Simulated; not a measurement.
## As (Pm-3m, 1 atom in the cell): phonon inputs changed

Aim: a phonon run on As (Pm-3m, 1 atom in the cell) at the usual settings, then tests of other inputs against it.

Main program and level: unnamed code; DFT PBEsol, scalar-relativistic, plane waves, PAW.

This is not the structure that As takes at ambient pressure and room temperature (space group No. 166); it is a model or a phase of other conditions.

## (1) Set-up

The structure is cubic, space group Pm-3m (No. 221). The conventional cell has a = 2.689 Å, b = 2.689 Å, c = 2.689 Å, α = 90.00°, β = 90.00°, γ = 90.00°. Nearest to As lie 6 As at 2.69 Å.

## (2) The dispersion

The cell comes from relaxations at this level that are not shown. Stability and thermal properties need the whole zone. Linear response on a 4×4×4 q mesh gives force constants as far as a supercell of that size would.

input.yaml

```yaml
crystal:
  lattice:
    - [2.6885784294, 0.0, 0.0]
    - [0.0, 2.6885784294, 0.0]
    - [0.0, 0.0, 2.6885784294]
  atoms:
    - { symbol: As, position: [0.5, 0.5, 0.5] }
kpoints:
  mp_grid: { grid: [16, 16, 16] }
hamiltonian:
  xc: pbesol
scf:
  occupations: { method: methfessel_paxton, width: 0.15 }
output:
  eigenvalues: true
phonons:
  method: dfpt
  qmesh: [4, 4, 4]
  temperatures: { t_max: 1000, t_step: 50 }
  qpath:
    path:
      - [[0.0, 0.0, 0.0], [0.0, 0.5, 0.0], [0.5, 0.5, 0.0], [0.0, 0.0, 0.0], [0.5, 0.5, 0.5], [0.0, 0.5, 0.0]]
      - [[0.5, 0.5, 0.5], [0.5, 0.5, 0.0]]
    npoints: 10
```

The run is started by

```
$ dft run input.yaml --threads 4 --pin off --max-ram 7168MiB --backend cpu --events-out ev --progress --plain --runs-dir out
```

Numbers of over 12 decimals in the logs are rounded to 6 here.

Log:

```text
Engine: dft, aarch64-unknown-linux-gnu
Pseudopotentials: kind: paw
Pseudopotential: As, paw, valence charge 15, recommended cutoff 420 eV (normal), As.paw
Functional definition: PBEsol
  exchange = pbesol_x
  correlation = pbesol_c
Crystal: 1 atoms, lattice volume = 19.434 Å³
Basis set: ecut = 420 eV, 389 PW (Γ), exchange–correlation on 36×36×36 points (8 copies of the dense FFT grid, shifted against one another)
Bands: 12, of which v1, the nominal top of the filled ones, is band 8 counted from 1 (7 counted from 0)
Symmetry: 48 space group operations
k-points: 165 of 4096
Non-local potential: As, projectors of the file, l = 0: 2, l = 1: 2, l = 2: 3, l = 3: 1
PAW form: soft (Blöchl's): semilocal exchange-correlation on the pseudo side does not see the compensation charge
PAW frozen core: As, regenerated for the run's functional, and the local potential with it (the file was generated under x = pbe(κ = 0.804, μ = 0.219515), c = pbe(β = 0.066725))
PAW one-centre angular grid: As, 590 points (default); XC on 64 Gauss nodes
Initial density: superposition of atomic densities (neutral atoms: chi_scale 0, normalization atom), corrected by the library's trained network
Initial wavefunctions: pseudopotential atomic-orbital guess
Functional: x = pbesol(κ = 0.804, μ = 0.123457), c = pbesol(β = 0.046)
SCF iter   1: F=—  HF=-4812.946414 eV  |F-HF|=—  |Δ(HF+E_count)|=         —  Δρ=9.83e-4  dr2=6.79e-5  ethr=1.77e-3  ⟨swp⟩=5.1  Hψ=11785  notcnv=0
preconditioner: auto → none  [insulator: Δε(μ)=0.160 eV  Ē_g=15.172 eV  σ=0.150 eV  W_gap=0.61  n_scr=6 (ndim 8)  ℏωp=18.8 eV  f_vac=0.001  D(μ)=0.17/eV (n_scr^D=0)  ε∞_Penn≈2.5]
SCF iter   2: F=—  HF=-4812.946098 eV  |F-HF|=—  |Δ(HF+E_count)|=   3.16e-4  S|Δr|=    0.00e0  Δρ=4.51e-4  dr2=1.67e-5  ethr=4.53e-7  ⟨swp⟩=2.0  Hψ=4541  notcnv=0
SCF iter   3: F=—  HF=-4812.946117 eV  |F-HF|=—  |Δ(HF+E_count)|=   1.89e-5  S|Δr|=    0.00e0  Δρ=1.77e-4  dr2=2.76e-6  ethr=1.11e-7  ⟨swp⟩=2.1  Hψ=3083  notcnv=0
SCF iter   4: F=—  HF=-4812.946121 eV  |F-HF|=—  |Δ(HF+E_count)|=   3.44e-6  S|Δr|=    0.00e0  Δρ=2.45e-5  dr2=1.51e-7  ethr=1.84e-8  ⟨swp⟩=2.2  Hψ=2998  notcnv=0
SCF iter   5: F=—  HF=-4812.946120 eV  |F-HF|=—  |Δ(HF+E_count)|=   1.25e-7  S|Δr|=    0.00e0  Δρ=8.23e-6  dr2=1.60e-8  ethr=1.01e-9  ⟨swp⟩=2.0  Hψ=3131  notcnv=0
SCF iter   6: F=—  HF=-4812.946120 eV  |F-HF|=—  |Δ(HF+E_count)|=   1.66e-8  S|Δr|=    0.00e0  Δρ=4.24e-7  dr2=2.47e-11  ethr=1.07e-10  ⟨swp⟩=2.0  Hψ=3153  notcnv=0
SCF iter   7: F=-4812.946120 eV  HF=-4812.946120 eV  |F-HF|=0.00e0  |Δ(HF+E_count)|=  1.55e-11  S|Δr|=    0.00e0  Δρ=3.67e-8  dr2=3.01e-13  ethr=1.00e-12  ⟨swp⟩=5.8  Hψ=7609  notcnv=0
SCF 1 converged in 7 iterations: F = -4812.946120 eV  dr2 = 3.01e-13
  greatest PAW one-centre occupation: 0.999 electrons in one spin orbital (limit 2), on the As atom at site 0 (counted from 0), in its partial waves of l = 2
NSCF: frozen V_eff on 165 k-points
NSCF: frozen V_eff on 405 k-points
DFPT response loops at q = (0, 0, 0) (fractional): preconditioner auto → Kerker (q_TF=auto, 2.613 Å⁻¹) (partly filled bands, converged f_vac=0.000); β = 1.00, the filter's whole step (`scf.mixing.beta` (0.50) is not read by the response loops under this deck's `scf.mixing.preconditioner`; to damp them name `kerker` or `kerker_dos`, under which they read `scf.mixing.beta`, and type it under 1.00, their step now; both keys bind the ground state too); Broyden in place of MSR1
NSCF: frozen V_eff on 2592 k-points
DFPT response loops at q = (0, 0, 0.25) (fractional): mixed as the last ones told, above
NSCF: frozen V_eff on 1458 k-points
DFPT response loops at q = (0, 0, -0.5) (fractional): mixed as the last ones told, above
NSCF: frozen V_eff on 4608 k-points
DFPT response loops at q = (0, 0.25, 0.25) (fractional): mixed as the last ones told, above
NSCF: frozen V_eff on 2592 k-points
DFPT response loops at q = (0, 0.25, -0.5) (fractional): mixed as the last ones told, above
NSCF: frozen V_eff on 1458 k-points
DFPT response loops at q = (0, -0.5, -0.5) (fractional): mixed as the last ones told, above
NSCF: frozen V_eff on 4352 k-points
DFPT response loops at q = (0.25, 0.25, 0.25) (fractional): mixed as the last ones told, above
NSCF: frozen V_eff on 4608 k-points
DFPT response loops at q = (0.25, 0.25, -0.5) (fractional): mixed as the last ones told, above
NSCF: frozen V_eff on 2592 k-points
DFPT response loops at q = (0.25, -0.5, -0.5) (fractional): mixed as the last ones told, above
NSCF: frozen V_eff on 810 k-points
DFPT response loops at q = (-0.5, -0.5, -0.5) (fractional): mixed as the last ones told, above
SCF converged after 7 iterations
Stability not checked: this state was not tested for a lower state beside it, because cold or Methfessel-Paxton smearing, or corrected tetrahedra, fill the levels in a way that the test cannot read (fill_not_monotonic; see scf.lower_state_search)
Free energy (F): -4812.946120 eV
Harris-Foulkes:  -4812.946120 eV  (|F-HF|=0.00e0)
Internal energy: -4812.947028 eV  (E = F + TS)
E sigma→0 (E₀):  -4812.946347 eV
Entropy (-TS):   0.000908 eV (0.908 meV/atom)
Fermi energy:    11.856250 eV
--- Per-component energies (eV) ---
  E_band       = -213.064885
  E_kinetic    = 102.990019
  E_local      = -1535.095338  (includes V_loc(G=0)·N_el)
  E_nonlocal   = -668.254467
  E_hartree    = 867.633275
  E_xc         = -78.986853
  E_vxc        = -79.606447  (∫ρ·V_xc dr)
  E_paw        = -1792.631688  (= ΣΔE_a)
  E_vpaw       = 231.634820  (= ΣTr[D̂ρ^β])
  E_aug_tail   = 0.000007  (compensation charges beyond the density's cutoff)
  E_ewald      = -1709.568412
  E_core_change = 0.966429  (= ΣΔE_core)
  E_smearing   = 0.000908  (= −TS)
  E_closure    = -0.000000  (closes the sum)
  Σ components = -4812.946120   (vs F -4812.946120, Δ=0.00e0)
--- Band table (eV; the first three rows and the last of 165) ---
  k-point 0: bands = [... 4 lower, -24.0740, -3.2947, 16.0585, 16.0585, 16.0585, 20.4689, 20.4689, 22.3987]
  k-point 1: bands = [... 4 lower, -24.0739, -3.2212, 15.0579, 16.1237, 16.1237, 20.5360, 21.2061, 22.8651]
  k-point 2: bands = [... 4 lower, -24.0737, -3.0024, 13.1878, 16.3157, 16.3157, 20.7357, 21.8974, 24.6385]
  k-point 164: bands = [... 4 lower, -24.0297, 7.0265, 10.0060, 10.0060, 10.0060, 17.7550, 17.7550, 17.7550]
--- Phonons (Γ-DFPT): 1 representative perturbation + reference (Σ response iterations 3) ---
  ASR residual: 6.688e-6 → 0.000e0 eV/Å²; symmetrization residual: 4.487e-11 eV/Å²
  ASR residual per site (eV/Å²): 6.69e-6
  Γ frequencies (cm⁻¹): 0.00 0.00 0.00
--- Phonons (arbitrary-q DFPT): 10 irreducible q on the 4×4×4 mesh ---
  q = [0.0000, 0.0000, 0.0000] (star 1, of the zone-centre solve; hermiticity 0.00e0, symmetrization 6.71e-6): 0.00 0.00 0.00
  q = [0.0000, 0.0000, 0.2500] (star 6, 2 solved perturbations in 2016 linear systems a pass and spin channel, the states on 1296 of 4096 k-point pairs; hermiticity 2.35e-13, symmetrization 1.44e-12): 57.23 57.23 139.06
  q = [0.0000, 0.0000, -0.5000] (star 3, 2 solved perturbations in 1134 linear systems a pass and spin channel, the states on 729 of 4096 k-point pairs; hermiticity 8.71e-14, symmetrization 3.69e-12): 65.29 65.29 152.87
  q = [0.0000, 0.2500, 0.2500] (star 12, 2 solved perturbations in 3528 linear systems a pass and spin channel, the states on 2304 of 4096 k-point pairs; hermiticity 6.52e-14, symmetrization 2.42e-13): 80.29 132.04 164.13
  q = [0.0000, 0.2500, -0.5000] (star 12, 3 solved perturbations on 1296 of 4096 k-point pairs; hermiticity 1.94e-13, symmetrization 1.36e-13): 81.17 87.36 155.18
  q = [0.0000, -0.5000, -0.5000] (star 3, 2 solved perturbations in 1134 linear systems a pass and spin channel, the states on 729 of 4096 k-point pairs; hermiticity 3.02e-13, symmetrization 3.89e-13): 93.35 97.72 97.72
  q = [0.2500, 0.2500, 0.2500] (star 8, 1 solved perturbation on 2176 of 4096 k-point pairs; hermiticity 2.03e-13, symmetrization 4.05e-12): 152.88 152.88 192.17
  q = [0.2500, 0.2500, -0.5000] (star 12, 2 solved perturbations in 3528 linear systems a pass and spin channel, the states on 2304 of 4096 k-point pairs; hermiticity 2.01e-14, symmetrization 3.44e-13): -48.74 156.41 178.60
  q = [0.2500, -0.5000, -0.5000] (star 6, 2 solved perturbations in 2016 linear systems a pass and spin channel, the states on 1296 of 4096 k-point pairs; hermiticity 1.66e-13, symmetrization 3.05e-13): -51.10 -51.10 164.48
  q = [-0.5000, -0.5000, -0.5000] (star 1, 1 solved perturbation on 405 of 4096 k-point pairs; hermiticity 1.36e-13, symmetrization 9.75e-13): -195.58 -195.58 -195.58
  sum rule: each row above includes the acoustic sum rule's correction from the zone centre's row sums; it moved no ω² by more than (0.16 cm⁻¹)²
  mesh force constants: q→R imaginary residual 0.00e0; ASR residual 6.688e-6 → 0.000e0 eV/Å²; symmetrization residual 5.329e-15 eV/Å²
  interpolated dispersion: 62 rows × 3 modes
  density of states and harmonic sums: on the 24×24×24 q-mesh, interpolated from the force constants of a 4×4×4 supercell (no non-analytic term)
  largest difference from the sums on the solved wave vectors: F 5.52e-2 eV, S 8.04e-5 and C_V 2.53e-5 eV/K
  zero-point energy: 0.021097 eV/cell   skipped modes (ω ≤ 0): 113, of them read as no rigid motion or as one in doubt: 110 (1.769e-1 modes/cell left out, lowest -195.58 cm⁻¹)   left out of the sums: 5.90e-2 of the cell's modes: C_V's classical limit lies that fraction below 3 k_B per atom; for a crystal, a wire or a layer, F and S can be off by more, and a phonons.interpolated_qmesh denser along its periods is the remedy for the sampling
```

The job ended after 94 s (4 threads of Arm Neoverse V1, shared host; peak memory 1.4 GiB).

Numbers from this step:

| Property | Result |
| --- | --- |
| volume per atom | 19.43 Å³ |
| gap on the k-mesh | 0 eV |
| sum-rule residual before enforcement | 6.69e-6 eV/Å² |
| lowest frequency on the path | -195.6 cm⁻¹ |
| highest frequency on the path or at a solved wavevector | 192.2 cm⁻¹ |
| lowest mode on the q mesh (acoustic modes at Γ apart) | -195.6 cm⁻¹ |

Frequencies (cm⁻¹) solved at each irreducible wavevector; negative means imaginary. Frequencies by wavevector, by row:

| q in reciprocal lattice units | star | mode 1 | mode 2 | mode 3 |
| --- | --- | --- | --- | --- |
| 0 0 0 | 1 | 0 | 0 | 0 |
| 0 0 0.25 | 6 | 57.2 | 57.2 | 139.1 |
| 0 0 -0.5 | 3 | 65.3 | 65.3 | 152.9 |
| 0 0.25 0.25 | 12 | 80.3 | 132 | 164.1 |
| 0 0.25 -0.5 | 12 | 81.2 | 87.4 | 155.2 |
| 0 -0.5 -0.5 | 3 | 93.3 | 97.7 | 97.7 |
| 0.25 0.25 0.25 | 8 | 152.9 | 152.9 | 192.2 |
| 0.25 0.25 -0.5 | 12 | -48.7 | 156.4 | 178.6 |
| 0.25 -0.5 -0.5 | 6 | -51.1 | -51.1 | 164.5 |
| -0.5 -0.5 -0.5 | 1 | -195.6 | -195.6 | -195.6 |

Symmetry leaves 10 wavevectors to solve. The lowest mode among them, the acoustic zeros apart, lies at q = (-0.5, -0.5, -0.5) and is imaginary, 195.6i cm⁻¹, so the energy falls along it.

## (3) Test: a smaller cell

The change under test: a smaller cell. A smaller cell should stiffen most modes. Against the base run the input also has a 2×2×2 q mesh and a cap on SCF iterations.

Edit input.yaml of step 2 so:

```diff
@@ -2,5 +2,5 @@
   lattice:
-    - [2.6885784294, 0.0, 0.0]
-    - [0.0, 2.6885784294, 0.0]
-    - [0.0, 0.0, 2.6885784294]
+    - [2.554149508, 0.0, 0.0]
+    - [0.0, 2.554149508, 0.0]
+    - [0.0, 0.0, 2.554149508]
   atoms:
@@ -13,2 +13,3 @@
   occupations: { method: methfessel_paxton, width: 0.15 }
+  max_iter: 100
 output:
@@ -17,3 +18,3 @@
   method: dfpt
-  qmesh: [4, 4, 4]
+  qmesh: [2, 2, 2]
   temperatures: { t_max: 1000, t_step: 50 }
```

Log:

```text
[...]
Crystal: 1 atoms, lattice volume = 16.662 Å³
Basis set: ecut = 420 eV, 341 PW (Γ), exchange–correlation on 36×36×36 points (8 copies of the dense FFT grid, shifted against one another)
Bands: 12, of which v1, the nominal top of the filled ones, is band 8 counted from 1 (7 counted from 0)
Symmetry: 48 space group operations
k-points: 165 of 4096
[...]
SCF iter   1: F=—  HF=-4812.799700 eV  |F-HF|=—  |Δ(HF+E_count)|=         —  Δρ=1.15e-3  dr2=7.17e-5  ethr=1.77e-3  ⟨swp⟩=5.1  Hψ=11646  notcnv=0
[...]
SCF iter   9: F=-4812.799476 eV  HF=-4812.799476 eV  |F-HF|=4.55e-12  |Δ(HF+E_count)|=  1.48e-10  S|Δr|=    0.00e0  Δρ=8.21e-8  dr2=8.78e-13  ethr=1.00e-12  ⟨swp⟩=4.0  Hψ=9125  notcnv=0
SCF 1 converged in 9 iterations: F = -4812.799476 eV  dr2 = 8.78e-13
[...]
NSCF: frozen V_eff on 165 k-points
[...]
SCF converged after 9 iterations
[...]
Free energy (F): -4812.799476 eV
[...]
Internal energy: -4812.799104 eV  (E = F + TS)
E sigma→0 (E₀):  -4812.799383 eV
Entropy (-TS):   -0.000373 eV (-0.373 meV/atom)
Fermi energy:    14.918493 eV
[...]
--- Band table (eV; the first three rows and the last of 165) ---
  k-point 0: bands = [... 4 lower, -21.3426, -1.9663, 19.5473, 19.5473, 19.5473, 23.5217, 23.5217, 26.7095]
  k-point 1: bands = [... 4 lower, -21.3424, -1.8816, 18.3025, 19.6258, 19.6258, 23.5965, 24.5156, 27.1796]
  k-point 2: bands = [... 4 lower, -21.3420, -1.6284, 16.1256, 19.8580, 19.8580, 23.8196, 25.5801, 28.9359]
  k-point 164: bands = [... 4 lower, -21.2742, 11.1713, 12.5727, 12.5727, 12.5727, 20.3519, 20.3519, 20.3519]
[...]
ASR residual: 3.766e-5 → 0.000e0 eV/Å²; symmetrization residual: 2.668e-11 eV/Å²
  ASR residual per site (eV/Å²): 3.77e-5
  Γ frequencies (cm⁻¹): 0.00 0.00 0.00
--- Phonons (arbitrary-q DFPT): 4 irreducible q on the 2×2×2 mesh ---
[...]
interpolated dispersion: 62 rows × 3 modes
[...]
zero-point energy: 0.023116 eV/cell   skipped modes (ω ≤ 0): 3   left out of the sums: 7.23e-5 of the cell's modes: C_V's classical limit lies that fraction below 3 k_B per atom; for a crystal, a wire or a layer, F and S can be off by more, and a phonons.interpolated_qmesh denser along its periods is the remedy for the sampling
```

Wall time 16 s (4 threads); peak memory 0.64 GiB.

The run finished. A setting was moved off its sound value on purpose, so it serves as a test and not as the result.

The fault put into the input: a cell 5 % too short on each side.

(Part 1 of 2 ends here.)

[Logs are printed without paths, hosts, clocks, repeated set-up lines and the standing remarks that a program may print on its own settings, such as how far it seeks lower states.]

[Hosts, paths, dates, database ids (printed as entryN), source tags and the programs' standing remarks are cut or masked in the printed files.]
